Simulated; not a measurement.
# CaMn2Bi2: which magnetic order is lowest, part 2 of 2

A self-consistent run ends on one state, which hangs on the start. Several orders of CaMn2Bi2 are therefore started and their energies compared.

Plane-wave spin-polarised DFT; first run at PBE; each input names its own settings.

So far, largest site moment (μB): step 2 (order 1, typed as ferro ++) 4.10; step 3 (run 2 (antiferro +−)) 4.09; step 4 (order 3, typed as antiferro q=(0,0,1/2) +−+−) 4.09.

In doubt: warnings of the run leave room for a lower electronic state (steps 5, 6, 7), so energies may not be the lowest and differences between runs may mislead.

**5. Order 4, typed as antiferro q=(0,1/2,0) +−−+**

Level of this step: PBE; plane-wave spin-polarised DFT, collinear, default PAW files, self-consistent single point.

The density is converged from the given moments; the state reached depends on that start.

The cell is doubled to 10 atoms to hold this order.

This run holds the same structure in another cell (b 4.626 → 9.253 Å, c 15.458 → 7.729 Å).

The input, input.yaml:

```yaml
crystal:
  lattice:
    - [4.6263818529, 0.0, 0.0]
    - [-4.626381853, 8.0131284246, 0.0]
    - [0.0, 0.0, 7.728792]
  atoms:
    - { symbol: Ca, position: [0.0, 0.0, 0.0] }
    - { symbol: Ca, position: [0.0, 0.5, 0.0] }
    - { symbol: Mn, position: [0.66666667, 0.166666665, 0.620735], spin: 3.5 }
    - { symbol: Mn, position: [0.66666667, 0.666666665, 0.620735], spin: -3.5 }
    - { symbol: Mn, position: [0.33333333, 0.333333335, 0.379265], spin: -3.5 }
    - { symbol: Mn, position: [0.33333333, 0.833333335, 0.379265], spin: 3.5 }
    - { symbol: Bi, position: [0.66666667, 0.166666665, 0.248809] }
    - { symbol: Bi, position: [0.66666667, 0.666666665, 0.248809] }
    - { symbol: Bi, position: [0.33333333, 0.333333335, 0.751191] }
    - { symbol: Bi, position: [0.33333333, 0.833333335, 0.751191] }
magnetization:
  spin_polarized: true
kpoints:
  mp_grid: { grid: [12, 6, 6] }
hamiltonian:
  xc: pbe
scf:
  occupations: { method: fermi_dirac, width: 0.15 }
checkpoint:
  write: ground.run
  compress: false
  write_wavefunctions: false
  write_every: 100000
```

Started as:

```
$ dft run input.yaml --threads 4 --pin off --max-ram 8192MiB --backend cpu --events-out ev --progress --plain --runs-dir out
```

Numbers of over 12 decimals in the logs are rounded to 6 here.

The program printed:

```text
[...]
Crystal: 10 atoms, lattice volume = 286.520 Å³
Basis set: ecut = 420 eV, 5585 PW (Γ)
Bands: 95, of which v1, the nominal top of the filled ones, is band 70 counted from 1 (69 counted from 0)
Symmetry: 4 space group operations
[...]
k-points: 134 of 432
[...]
Starting moments: Σ|m| = 14 μB on 4 of 10 sites
[...]
Free energy (F): -68815.782244 eV
[...]
Internal energy: -68815.605222 eV  (E = F + TS)
E sigma→0 (E₀):  -68815.693733 eV
Entropy (-TS):   -0.177022 eV (-17.702 meV/atom)
Fermi energy:    9.075623 eV
[...]
[key lines of the parts left out:]
SCF converged after 13 iterations
Magnetization: 0.0000 μB (70.0000 up, 70.0000 down)
```

The job ended after 91 s (4 threads of Arm Neoverse V2, shared host; peak memory 3.9 GiB; 6 min of CPU time).

The run ends antiferromagnetic, with moments up to 4.07 μB, 65.8 meV an atom below the first run in free energy.

**6. Run 5 (antiferro q=(0,0,1/2) +−−+)**

A self-consistent run from these starting moments shows which magnetic state they lead to.

The cell is doubled to 10 atoms to hold this order.

The input, input.yaml:

```yaml
crystal:
  lattice:
    - [4.6263818529, 0.0, 0.0]
    - [-2.3131909265, 4.0065642123, 0.0]
    - [0.0, 0.0, 15.457584]
  atoms:
    - { symbol: Ca, position: [0.0, 0.0, 0.0] }
    - { symbol: Ca, position: [0.0, 0.0, 0.5] }
    - { symbol: Mn, position: [0.66666667, 0.33333333, 0.3103675], spin: 3.5 }
    - { symbol: Mn, position: [0.66666667, 0.33333333, 0.8103675], spin: -3.5 }
    - { symbol: Mn, position: [0.33333333, 0.66666667, 0.1896325], spin: -3.5 }
    - { symbol: Mn, position: [0.33333333, 0.66666667, 0.6896325], spin: 3.5 }
    - { symbol: Bi, position: [0.66666667, 0.33333333, 0.1244045] }
    - { symbol: Bi, position: [0.66666667, 0.33333333, 0.6244045] }
    - { symbol: Bi, position: [0.33333333, 0.66666667, 0.3755955] }
    - { symbol: Bi, position: [0.33333333, 0.66666667, 0.8755955] }
magnetization:
  spin_polarized: true
kpoints:
  mp_grid: { grid: [12, 12, 3] }
hamiltonian:
  xc: pbe
scf:
  occupations: { method: fermi_dirac, width: 0.15 }
checkpoint:
  write: ground.run
  compress: false
  write_wavefunctions: false
  write_every: 100000
```

The program printed:

```text
[...]
Crystal: 10 atoms, lattice volume = 286.520 Å³
Basis set: ecut = 420 eV, 5613 PW (Γ)
Bands: 95, of which v1, the nominal top of the filled ones, is band 70 counted from 1 (69 counted from 0)
Symmetry: 12 space group operations
[...]
k-points: 50 of 432
[...]
Starting moments: Σ|m| = 14 μB on 4 of 10 sites
[...]
Per-site moments (μB) at R_I (Å): [(-0.010144, 1.357643), (0.010144, 1.357643), (4.090194, 1.177691), (-4.090194, 1.177691), (-4.090194, 1.177691), (4.090194, 1.177691), (0.00569491, 1.177691), (-0.00569491, 1.177691), (-0.00569491, 1.177691), (0.00569491, 1.177691)]
Free energy (F): -68815.895841 eV
[...]
Internal energy: -68815.666065 eV  (E = F + TS)
E sigma→0 (E₀):  -68815.780953 eV
Entropy (-TS):   -0.229776 eV (-22.978 meV/atom)
Fermi energy:    9.207920 eV
[...]
[key lines of the parts left out:]
SCF converged after 13 iterations
Magnetization: 0.0000 μB (70.0000 up, 70.0000 down)
```

Elapsed: 35 s, on 4 threads; peak memory 2 GiB.

The run ends antiferromagnetic, with moments up to 4.09 μB, 77.2 meV an atom below the first run in free energy.

**7. Start 6: antiferro q=(0,1/2,0) +−+−**

This order needs a doubled cell of 10 atoms.

input.yaml, the sections that differ from step 6:

```yaml
crystal:
  lattice:
    - [4.6263818529, 0.0, 0.0]
    - [-4.626381853, 8.0131284246, 0.0]
    - [0.0, 0.0, 7.728792]
  atoms:
    - { symbol: Ca, position: [0.0, 0.0, 0.0] }
    - { symbol: Ca, position: [0.0, 0.5, 0.0] }
    - { symbol: Mn, position: [0.66666667, 0.166666665, 0.620735], spin: 3.5 }
    - { symbol: Mn, position: [0.66666667, 0.666666665, 0.620735], spin: -3.5 }
    - { symbol: Mn, position: [0.33333333, 0.333333335, 0.379265], spin: 3.5 }
    - { symbol: Mn, position: [0.33333333, 0.833333335, 0.379265], spin: -3.5 }
    - { symbol: Bi, position: [0.66666667, 0.166666665, 0.248809] }
    - { symbol: Bi, position: [0.66666667, 0.666666665, 0.248809] }
    - { symbol: Bi, position: [0.33333333, 0.333333335, 0.751191] }
    - { symbol: Bi, position: [0.33333333, 0.833333335, 0.751191] }
kpoints:
  mp_grid: { grid: [12, 6, 6] }
# magnetization, hamiltonian, scf, checkpoint: as in step 6
```

The program printed:

```text
[...]
Crystal: 10 atoms, lattice volume = 286.520 Å³
Basis set: ecut = 420 eV, 5585 PW (Γ)
Bands: 95, of which v1, the nominal top of the filled ones, is band 70 counted from 1 (69 counted from 0)
Symmetry: 4 space group operations
[...]
k-points: 134 of 432
[...]
Starting moments: Σ|m| = 14 μB on 4 of 10 sites
[...]
Free energy (F): -68815.561206 eV
[...]
Internal energy: -68815.293326 eV  (E = F + TS)
E sigma→0 (E₀):  -68815.427266 eV
Entropy (-TS):   -0.267880 eV (-26.788 meV/atom)
Fermi energy:    9.114137 eV
[...]
[key lines of the parts left out:]
SCF converged after 13 iterations
Magnetization: 0.0000 μB (70.0000 up, 70.0000 down)
```

It took 94 s on 4 threads; peak memory 3.9 GiB.

The run ends antiferromagnetic, with moments up to 4.08 μB, 43.7 meV an atom below the first run in free energy.

**8. The states side by side**

Lowest of the starts tried; no proof of the ground state. Ranking, by row:

| typed order | final state | order kept | energy over the lowest (meV an atom) | energy (meV a magnetic atom) | largest moment (μB) | net moment (μB a cell) | atoms |
| --- | --- | --- | --- | --- | --- | --- | --- |
| antiferro +- | antiferromagnetic | yes | 0 | 0 | 4.085 | 0 | 5 |
| antiferro q=(0,0,1/2) +--+ | antiferromagnetic | yes | 2.587 | 6.468 | 4.09 | 0 | 10 |
| antiferro q=(0,1/2,0) +--+ | antiferromagnetic | yes | 13.95 | 34.87 | 4.074 | 0 | 10 |
| antiferro q=(0,1/2,0) +-+- | antiferromagnetic | yes | 36.05 | 90.13 | 4.079 | 0 | 10 |
| antiferro q=(0,0,1/2) +-+- | antiferromagnetic | yes | 75.45 | 188.6 | 4.087 | 0 | 10 |
| ferro ++ | ferromagnetic | yes | 79.79 | 199.5 | 4.099 | 8.849 | 5 |

**9. Check by the couplings**

Couplings from a run on the lowest state (constrained moments), the nearest shells, then any above a tenth of the largest J:

| pair | distance (Å) | mean J (meV) | range within the shell (meV) |
| --- | --- | --- | --- |
| Mn–Mn | 3.26 | -28.5 | 0 |
| Mn–Mn | 4.63 | -5.10 | 0 |
| Mn–Mn | 5.66 | -0.713 | 0 |
| Mn–Mn | 6.44 | -0.335 | 0 |
| Mn–Mn | 7.31 | 0.667 | 0 |
| Mn–Mn | 7.73 | -0.428 | 0 |
| Mn–Mn | 7.93 | -1.27 | 0 |
| Mn–Mn | 8.01 | 0.372 | 0 |

With E = −Σ J e·e over ordered pairs, summed pair by pair out to 11.79 Å, the orders cost (meV a magnetic atom):

| typed order | self-consistent | from the couplings |
| --- | --- | --- |
| antiferro +- | 0.0 | 0.0 |
| antiferro q=(0,0,1/2) +--+ | 6.5 | 6.6 |
| antiferro q=(0,1/2,0) +--+ | 34.9 | 27.1 |
| antiferro q=(0,1/2,0) +-+- | 90.1 | 71.0 |
| antiferro q=(0,0,1/2) +-+- | 188.6 | 161.5 |
| ferro ++ | 199.5 | 178.1 |

**10. Results**

```json
{"lowest state found": "antiferromagnetic (typed antiferro +−)", "largest site moment in that state": "4.09 μB", "net moment a cell in that state": "0 μB", "next state": "antiferromagnetic, 6.47 meV a magnetic atom higher"}
```

**Reading.** Of the runs that finished, the antiferromagnetic state from the start «antiferro +−» lies lowest, with moments up to 4.09 μB, 6.5 meV a magnetic atom below the next, another antiferromagnetic state. The moments on Mn change by no more than 1 % between the orders, so they keep their size. The couplings rank the orders as the self-consistent runs do; the largest miss is 27.2 meV, on an order at 189 meV. These are free energies at a smearing of 0.15 eV; extrapolated to zero width the step to the next state is 7.55 meV a magnetic atom.

**Limits.** Only free energies at a smearing of 0.15 eV are compared; with states at the Fermi level the differences shift at zero width. Only 6 distinct end states were reached, which is no proof of the ground state: further patterns and wavevectors are not in the ranking. Computed site moments are spin alone, inside a sphere; measured ones hold the orbital part as well. The cell is a computed entry of a database, at its computed volume; whether it is the phase that this substance takes at low temperature was not checked, so the results belong to this structure alone.

Computed beside measured:

| quantity | measured | PBE |
| --- | --- | --- |
| moment (Mn) (μB) | 3.85 | 4.09 (+6.1 %) |

Measured values from arxiv:1907.09984 (2019).

Verdict: The moment is off by +6.1 %. No cell relaxation is part of this session.

[Logs and program files are shortened in this print: banners, set-up blocks, solver, clock and traceback lines can be left out without a mark of their own.]

[Logs are printed without paths, hosts, clocks, repeated set-up lines and the standing remarks that a program may print on its own settings, such as how far it seeks lower states.]

[Hosts, paths, dates, database ids (printed as entryN), source tags and the programs' standing remarks are cut or masked in the printed files.]

[Where a cell is said to come from a database of computed structures, the database is the Materials Project.]
